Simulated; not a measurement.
# ZrO2 (P2_1/c): the host for defect calculations, part 3 of 3

Aim: the runs on the perfect crystal ZrO2 (P2_1/c) that a defect calculation needs first.

Plane-wave PAW DFT, r2SCAN; single point of the host's primitive cell on a dense mesh; PAW set soft_1 (the session's first sound run).

So far: Starting point; Primitive cell on a dense mesh; Self-consistent run; Defect free supercell relaxed from its symmetric sites.

### 5. Defect free supercell relaxed from displaced atoms

This step: plane-wave PAW DFT, r2SCAN; relaxation of the defect-free supercell from random displacements, a test of the host's stability; PAW set soft_1.

Contents of pristine.rattled/input.yaml:

```yaml
crystal:
  lattice:
    - [10.304487121, 0.0, 0.0035283412]
    - [0.0, 10.4540370508, 0.0]
    - [-1.743541273, 0.0, 10.5148350525]
  atoms:
    - { symbol: Zr, position: [0.3619281495, 0.47894413, 0.3951201118] }
    - { symbol: Zr, position: [0.3619281495, 0.27105587, 0.1451201118] }
    - { symbol: Zr, position: [0.1380718505, 0.22894413, 0.3548798882] }
    - { symbol: Zr, position: [0.1380718505, 0.02105587, 0.1048798882] }
    - { symbol: O, position: [0.0346023952, 0.0831555384, 0.4220123948] }
    - { symbol: O, position: [0.0346023952, 0.1668444616, 0.1720123948] }
    - { symbol: O, position: [0.2751984206, 0.1286860186, 0.0110465525] }
    - { symbol: O, position: [0.2248015794, 0.3786860186, 0.2389534475] }
    - { symbol: O, position: [0.2751984206, 0.1213139814, 0.2610465525] }
    - { symbol: O, position: [0.2248015794, 0.3713139814, 0.4889534475] }
    - { symbol: O, position: [0.4653976048, 0.3331555384, 0.3279876052] }
    - { symbol: O, position: [0.4653976048, 0.4168444616, 0.0779876052] }
    - { symbol: Zr, position: [0.3619281495, 0.47894413, 0.8951201118] }
    - { symbol: Zr, position: [0.3619281495, 0.27105587, 0.6451201119] }
    - { symbol: Zr, position: [0.1380718505, 0.22894413, 0.8548798881] }
    - { symbol: Zr, position: [0.1380718505, 0.02105587, 0.6048798882] }
    - { symbol: O, position: [0.0346023952, 0.0831555384, 0.9220123948] }
    - { symbol: O, position: [0.0346023952, 0.1668444616, 0.6720123948] }
    - { symbol: O, position: [0.2751984206, 0.1286860186, 0.5110465525] }
    - { symbol: O, position: [0.2248015794, 0.3786860186, 0.7389534475] }
    - { symbol: O, position: [0.2751984206, 0.1213139814, 0.7610465525] }
    - { symbol: O, position: [0.2248015794, 0.3713139814, 0.9889534475] }
    - { symbol: O, position: [0.4653976048, 0.3331555384, 0.8279876052] }
    - { symbol: O, position: [0.4653976048, 0.4168444616, 0.5779876052] }
    - { symbol: Zr, position: [0.3619281495, 0.97894413, 0.3951201118] }
    - { symbol: Zr, position: [0.3619281495, 0.77105587, 0.1451201118] }
    - { symbol: Zr, position: [0.1380718505, 0.72894413, 0.3548798882] }
    - { symbol: Zr, position: [0.1380718505, 0.52105587, 0.1048798882] }
    - { symbol: O, position: [0.0346023952, 0.5831555384, 0.4220123948] }
    - { symbol: O, position: [0.0346023952, 0.6668444616, 0.1720123948] }
[... 60 atom lines left out ...]
    - { symbol: O, position: [0.7751984206, 0.6286860186, 0.5110465525] }
    - { symbol: O, position: [0.7248015794, 0.8786860186, 0.7389534475] }
    - { symbol: O, position: [0.7751984206, 0.6213139814, 0.7610465525] }
    - { symbol: O, position: [0.7248015794, 0.8713139814, 0.9889534475] }
    - { symbol: O, position: [0.9653976048, 0.8331555384, 0.8279876052] }
    - { symbol: O, position: [0.9653976048, 0.9168444616, 0.5779876052] }
basis:
  ecutwfc: 500
  xc_grid: 2
hamiltonian:
  xc: r2scan
  pseudopotentials: { kind: paw, paw: { folder: soft_1 } }
kpoints:
  mp_grid: { grid: [1, 1, 1], shift: [0.25, 0.25, 0.25] }
scf:
  occupations: { method: fermi_dirac, width: 0.01 }
  max_iter: 80
output:
  forces: true
relax:
  f_tol: 0.01
  max_steps: 120
  random_displacement: { amplitude: 0.08, seed: 5305 }
checkpoint:
  write: "../pristine.rattled.run"
  compress: false
  write_wavefunctions: false
  write_every: 100000
```

Run with:

```sh
$ dft run input.yaml --threads 8 --pin off --max-ram 15073MiB --backend cpu --events-out ev --progress --plain --runs-dir out
```

Numbers of over 12 decimals in the logs are rounded to 6 here.

Output:

```text
[...]
Crystal: 96 atoms, lattice volume = 1132.759 Å³
Basis set: ecut = 500 eV, 28759 PW (Γ), exchange–correlation on 160×160×160 points (8 copies of the dense FFT grid, shifted against one another)
Bands: 480, of which v1, the nominal top of the filled ones, is band 384 counted from 1 (383 counted from 0)
Symmetry: 1 space group operations
k-points: 1
[...]
SCF iter   1: F=—  HF=-170815.760477 eV  |F-HF|=—  |Δ(HF+E_count)|=         —  Δρ=6.37e-2  dr2=4.70e1  dr2_τ=8.89e0  ethr=3.10e-3  ⟨swp⟩=6.0  Hψ=1565  notcnv=0  defer=72
[...]
SCF iter   9: F=-170819.104266 eV  HF=-170819.104265 eV  |F-HF|=7.90e-8  |Δ(HF+E_count)|=   2.78e-6  Δρ=1.15e-5  dr2=1.24e-6  dr2_τ=1.61e-7  ethr=3.26e-10  ⟨swp⟩=3.0  Hψ=1653  notcnv=0
SCF 1 converged in 9 iterations: F = -170819.104266 eV  dr2 = 1.24e-6
[...]
relax step   1: F+E_penalty+E_count = -170819.10426554 eV  Δ(F+E_penalty+E_count) = +0.000e0 eV  max|allowed force component| = 3.121e0 eV/Å  Δτ_max = 0.0000 Å  (9 SCF iters, dr2 threshold 2.50e-6 eV, accepted)
[... the SCF cycles and remarks between the steps are left out from here to the last step ...]
relax step   2: F+E_penalty+E_count = -170822.31588428 eV  Δ(F+E_penalty+E_count) = -3.212e0 eV  max|allowed force component| = 1.493e0 eV/Å  Δτ_max = 0.1785 Å  (7 SCF iters, dr2 threshold 1.00e-4 eV, accepted)
relax step   3: F+E_penalty+E_count = -170824.27369010 eV  Δ(F+E_penalty+E_count) = -1.958e0 eV  max|allowed force component| = 5.865e-2 eV/Å  Δτ_max = 0.1327 Å  (7 SCF iters, dr2 threshold 1.00e-4 eV, accepted)
relax step   4: F+E_penalty+E_count = -170824.27369437 eV  Δ(F+E_penalty+E_count) = -4.270e-6 eV  max|allowed force component| = 5.869e-2 eV/Å  Δτ_max = 0.0000 Å  (4 SCF iters, accepted)
relax step   5: F+E_penalty+E_count = -170824.27792199 eV  Δ(F+E_penalty+E_count) = -4.228e-3 eV  max|allowed force component| = 4.291e-3 eV/Å  Δτ_max = 0.0097 Å  (6 SCF iters, dr2 threshold 2.15e-7 eV, accepted)
[...]
SCF iter   2: F=-170824.277922 eV  HF=-170824.277922 eV  |F-HF|=6.64e-9  |Δ(HF+E_count)|=   1.17e-8  Δρ=1.43e-6  dr2=1.36e-8  dr2_τ=1.62e-9  ethr=6.09e-12  ⟨swp⟩=3.0  Hψ=1057  notcnv=0
SCF 6 converged in 2 iterations: F = -170824.277922 eV  dr2 = 1.36e-8
relax step   6: F+E_penalty+E_count = -170824.27792200 eV  Δ(F+E_penalty+E_count) = -1.062e-8 eV  max|allowed force component| = 4.299e-3 eV/Å  Δτ_max = 0.0000 Å  (2 SCF iters, accepted)
[...]
SCF iter   2: F=-170824.277922 eV  HF=-170824.277922 eV  |F-HF|=3.17e-9  |Δ(HF+E_count)|=   4.98e-9  Δρ=8.25e-7  dr2=5.45e-9  dr2_τ=4.44e-10  ethr=1.78e-12  ⟨swp⟩=2.0  Hψ=868  notcnv=0
SCF 7 converged in 2 iterations: F = -170824.277922 eV  dr2 = 5.45e-9
SCF converged after 2 iterations
Free energy (F): -170824.277922 eV
[...]
Internal energy: -170824.277922 eV  (E = F + TS)
E sigma→0 (E₀):  -170824.277922 eV
Fermi energy:    12.112561 eV
[...]
--- Forces (eV/Å), atoms counted from 1 ---
  atom   1  Zr    -0.00134808    -0.00112676     0.00167786
  atom   2  Zr     0.00053950    -0.00066741    -0.00027196
  atom   3  Zr    -0.00013810    -0.00095780     0.00008194
  atom   4  Zr     0.00183348     0.00352488    -0.00191057
  atom   5  O      0.00147501     0.00227183     0.00140388
  atom   6  O     -0.00004425    -0.00335175    -0.00019862
  atom   7  O     -0.00070627    -0.00173663     0.00062820
  atom   8  O     -0.00038132    -0.00267507    -0.00233281
  atom   9  O      0.00188876     0.00197744     0.00001937
  atom  10  O      0.00134658     0.00038232     0.00038720
  atom  11  O      0.00055316    -0.00134714    -0.00121521
  atom  12  O     -0.00052702    -0.00060172    -0.00027386
  atom  13  Zr    -0.00115373    -0.00122032     0.00163070
  atom  14  Zr    -0.00008203    -0.00216596    -0.00055145
  atom  15  Zr    -0.00197210    -0.00045242     0.00307354
  atom  16  Zr     0.00225616     0.00172540    -0.00091215
  atom  17  O      0.00019759     0.00123197    -0.00080322
  atom  18  O     -0.00130314    -0.00039063    -0.00042028
  atom  19  O     -0.00064946    -0.00122277    -0.00027810
  atom  20  O     -0.00055392    -0.00046932    -0.00061339
  atom  21  O     -0.00091656     0.00247572    -0.00036643
  atom  22  O      0.00058393     0.00024193     0.00024843
  atom  23  O     -0.00190336     0.00166840     0.00164491
  atom  24  O      0.00084950    -0.00077514    -0.00006624
  atom  25  Zr    -0.00165901    -0.00364091     0.00093673
  atom  26  Zr     0.00071158     0.00036877    -0.00011859
  atom  27  Zr    -0.00030536    -0.00065928    -0.00204864
  atom  28  Zr     0.00297565     0.00189330    -0.00026163
  atom  29  O     -0.00272732     0.00008198    -0.00114311
  atom  30  O      0.00261562    -0.00202296     0.00048821
  atom  31  O     -0.00064557     0.00053279     0.00143871
  atom  32  O      0.00087175    -0.00295434     0.00148903
  atom  33  O      0.00090500     0.00280004     0.00097492
  atom  34  O     -0.00087363     0.00104800     0.00039423
  atom  35  O      0.00074938    -0.00078205     0.00108260
  atom  36  O     -0.00074177    -0.00110867    -0.00027821
  atom  37  Zr    -0.00134369     0.00068438    -0.00042791
  atom  38  Zr    -0.00050463     0.00138508     0.00047609
  atom  39  Zr    -0.00088672     0.00236090    -0.00102331
  atom  40  Zr     0.00328854     0.00372762    -0.00168168
[...]
atom  85  Zr    -0.00145427    -0.00186320     0.00230987
  atom  86  Zr    -0.00011832     0.00172654     0.00159655
  atom  87  Zr    -0.00135898     0.00064493    -0.00199049
  atom  88  Zr     0.00110956     0.00216519    -0.00066794
  atom  89  O     -0.00020879     0.00214403     0.00024311
  atom  90  O      0.00175687    -0.00066007    -0.00000168
  atom  91  O      0.00143749    -0.00118336    -0.00074562
  atom  92  O      0.00269318    -0.00114119    -0.00130327
  atom  93  O     -0.00030166     0.00032619    -0.00030096
  atom  94  O     -0.00159939     0.00202047    -0.00061903
  atom  95  O      0.00087869    -0.00052175    -0.00084989
  atom  96  O      0.00035058    -0.00195842     0.00382412
  max |Σ_I F_I| component: 2.42e-4 eV/Å
--- Relaxed structure (6 steps of the walk, 6 accepted, 0 SCFs on fresh bases) ---
  F+E_penalty+E_count = -170824.27792200 eV   max|allowed force component| = 4.299e-3 eV/Å
  atoms:
    - { symbol: Zr, position: [0.361790, 0.478923, 0.395139] }
    - { symbol: Zr, position: [0.361818, 0.271073, 0.145136] }
    - { symbol: Zr, position: [0.137905, 0.228924, 0.354996] }
    - { symbol: Zr, position: [0.137933, 0.021078, 0.104978] }
    - { symbol: O, position: [0.034439, 0.083214, 0.422120] }
    - { symbol: O, position: [0.034390, 0.166715, 0.172171] }
    - { symbol: O, position: [0.275064, 0.128704, 0.011137] }
    - { symbol: O, position: [0.224722, 0.378683, 0.238950] }
    - { symbol: O, position: [0.275016, 0.121341, 0.261196] }
    - { symbol: O, position: [0.224682, 0.371290, 0.488982] }
    - { symbol: O, position: [0.465405, 0.333397, 0.327905] }
    - { symbol: O, position: [0.465319, 0.416690, 0.077926] }
    - { symbol: Zr, position: [0.361822, 0.478896, 0.895141] }
    - { symbol: Zr, position: [0.361829, 0.271064, 0.645121] }
    - { symbol: Zr, position: [0.137959, 0.228900, 0.854974] }
    - { symbol: Zr, position: [0.137930, 0.021040, 0.604958] }
    - { symbol: O, position: [0.034481, 0.083217, 0.922145] }
    - { symbol: O, position: [0.034392, 0.166632, 0.672177] }
    - { symbol: O, position: [0.275031, 0.128692, 0.511138] }
    - { symbol: O, position: [0.224725, 0.378624, 0.738937] }
    - { symbol: O, position: [0.275064, 0.121289, 0.761188] }
    - { symbol: O, position: [0.224704, 0.371290, 0.988982] }
    - { symbol: O, position: [0.465426, 0.333362, 0.827874] }
    - { symbol: O, position: [0.465289, 0.416722, 0.577931] }
    - { symbol: Zr, position: [0.361801, 0.978942, 0.395129] }
    - { symbol: Zr, position: [0.361806, 0.771073, 0.145123] }
    - { symbol: Zr, position: [0.137915, 0.728926, 0.355008] }
    - { symbol: Zr, position: [0.137934, 0.521071, 0.104976] }
    - { symbol: O, position: [0.034470, 0.583238, 0.422172] }
    - { symbol: O, position: [0.034349, 0.666661, 0.172181] }
    - { symbol: O, position: [0.275053, 0.628681, 0.011129] }
    - { symbol: O, position: [0.224687, 0.878681, 0.238911] }
    - { symbol: O, position: [0.275011, 0.621335, 0.261191] }
    - { symbol: O, position: [0.224714, 0.871280, 0.488967] }
    - { symbol: O, position: [0.465381, 0.833400, 0.327869] }
    - { symbol: O, position: [0.465328, 0.916707, 0.077934] }
    - { symbol: Zr, position: [0.361828, 0.978893, 0.895148] }
    - { symbol: Zr, position: [0.361830, 0.771043, 0.645124] }
    - { symbol: Zr, position: [0.137941, 0.728901, 0.854989] }
    - { symbol: Zr, position: [0.137927, 0.521042, 0.604988] }
    - { symbol: O, position: [0.034486, 0.583213, 0.922137] }
    - { symbol: O, position: [0.034349, 0.666631, 0.672178] }
    - { symbol: O, position: [0.275038, 0.628671, 0.511166] }
    - { symbol: O, position: [0.224707, 0.878629, 0.738920] }
    - { symbol: O, position: [0.275024, 0.621296, 0.761200] }
    - { symbol: O, position: [0.224722, 0.871293, 0.988988] }
    - { symbol: O, position: [0.465399, 0.833358, 0.827901] }
    - { symbol: O, position: [0.465294, 0.916697, 0.577911] }
    - { symbol: Zr, position: [0.861801, 0.478928, 0.395144] }
    - { symbol: Zr, position: [0.861828, 0.271082, 0.145123] }
    - { symbol: Zr, position: [0.637921, 0.228909, 0.354980] }
    - { symbol: Zr, position: [0.637949, 0.021068, 0.104960] }
    - { symbol: O, position: [0.534435, 0.083261, 0.422177] }
    - { symbol: O, position: [0.534357, 0.166589, 0.172236] }
    - { symbol: O, position: [0.775051, 0.128691, 0.011140] }
    - { symbol: O, position: [0.724711, 0.378667, 0.238912] }
    - { symbol: O, position: [0.775046, 0.121323, 0.261181] }
    - { symbol: O, position: [0.724718, 0.371295, 0.488956] }
    - { symbol: O, position: [0.965379, 0.333374, 0.327921] }
    - { symbol: O, position: [0.965300, 0.416785, 0.077968] }
    - { symbol: Zr, position: [0.861831, 0.478914, 0.895137] }
    - { symbol: Zr, position: [0.861836, 0.271054, 0.645117] }
    - { symbol: Zr, position: [0.637955, 0.228920, 0.854990] }
    - { symbol: Zr, position: [0.637920, 0.021052, 0.604989] }
[...]
- { symbol: Zr, position: [0.861773, 0.978906, 0.395132] }
    - { symbol: Zr, position: [0.861830, 0.771073, 0.145120] }
    - { symbol: Zr, position: [0.637901, 0.728919, 0.355006] }
    - { symbol: Zr, position: [0.637934, 0.521073, 0.104984] }
[...]
- { symbol: O, position: [0.775016, 0.621337, 0.261189] }
    - { symbol: O, position: [0.724681, 0.871279, 0.488973] }
    - { symbol: O, position: [0.965375, 0.833344, 0.327931] }
    - { symbol: O, position: [0.965288, 0.916805, 0.077977] }
    - { symbol: Zr, position: [0.861827, 0.978922, 0.895132] }
    - { symbol: Zr, position: [0.861815, 0.771057, 0.645122] }
    - { symbol: Zr, position: [0.637944, 0.728900, 0.855014] }
    - { symbol: Zr, position: [0.637927, 0.521054, 0.604979] }
    - { symbol: O, position: [0.534457, 0.583227, 0.922173] }
    - { symbol: O, position: [0.534340, 0.666580, 0.672238] }
    - { symbol: O, position: [0.775012, 0.628694, 0.511152] }
    - { symbol: O, position: [0.724678, 0.878649, 0.738933] }
    - { symbol: O, position: [0.775050, 0.621338, 0.761207] }
    - { symbol: O, position: [0.724749, 0.871265, 0.988982] }
    - { symbol: O, position: [0.965383, 0.833346, 0.827919] }
    - { symbol: O, position: [0.965269, 0.916745, 0.577921] }
```

Run time: 2.7 min. Hardware: 8 threads of Arm Neoverse V1, shared host; peak memory 3.7 GiB; 20 min of CPU time.

The steps of the relaxation:

```csv
step,energy less that of the first step (eV),largest force component (eV/Å)
1,0.0000,3.1208
2,-3.2116,1.4935
3,-5.1694,0.0586
4,-5.1694,0.0587
5,-5.1737,0.0043
6,-5.1737,0.0043
```

The relaxation ends 54 meV an atom lower than the displaced start, with a largest force component of 0.0043 eV/Å.

### 6. Outcome

| Property | Result |
| --- | --- |
| supercell relaxed in its symmetry less the displaced and relaxed one | 0.000 eV |
| energy an atom at one point at (¼, ¼, ¼) less that on the dense mesh | 0.000 eV |

Step 5: The energy fell by 5.174 eV from the randomly displaced start; the atoms end within 0.005 Å of the sites as typed. The displaced cell ends within 0.01 eV of the symmetric one relaxed in its symmetry, so no lower structure shows in this supercell. All at zero temperature.

[Logs are printed without paths, hosts, clocks, repeated set-up lines and the standing remarks that a program may print on its own settings, such as how far it seeks lower states.]

[Hosts, paths, dates, database ids (printed as entryN), source tags and the programs' standing remarks are cut or masked in the printed files.]

[Runs of the host that timed out are not shown.]

[For some hosts the program warned that the k-mesh of the response run may be too coarse for force constants and the static dielectric constant; such warnings are not always shown.]
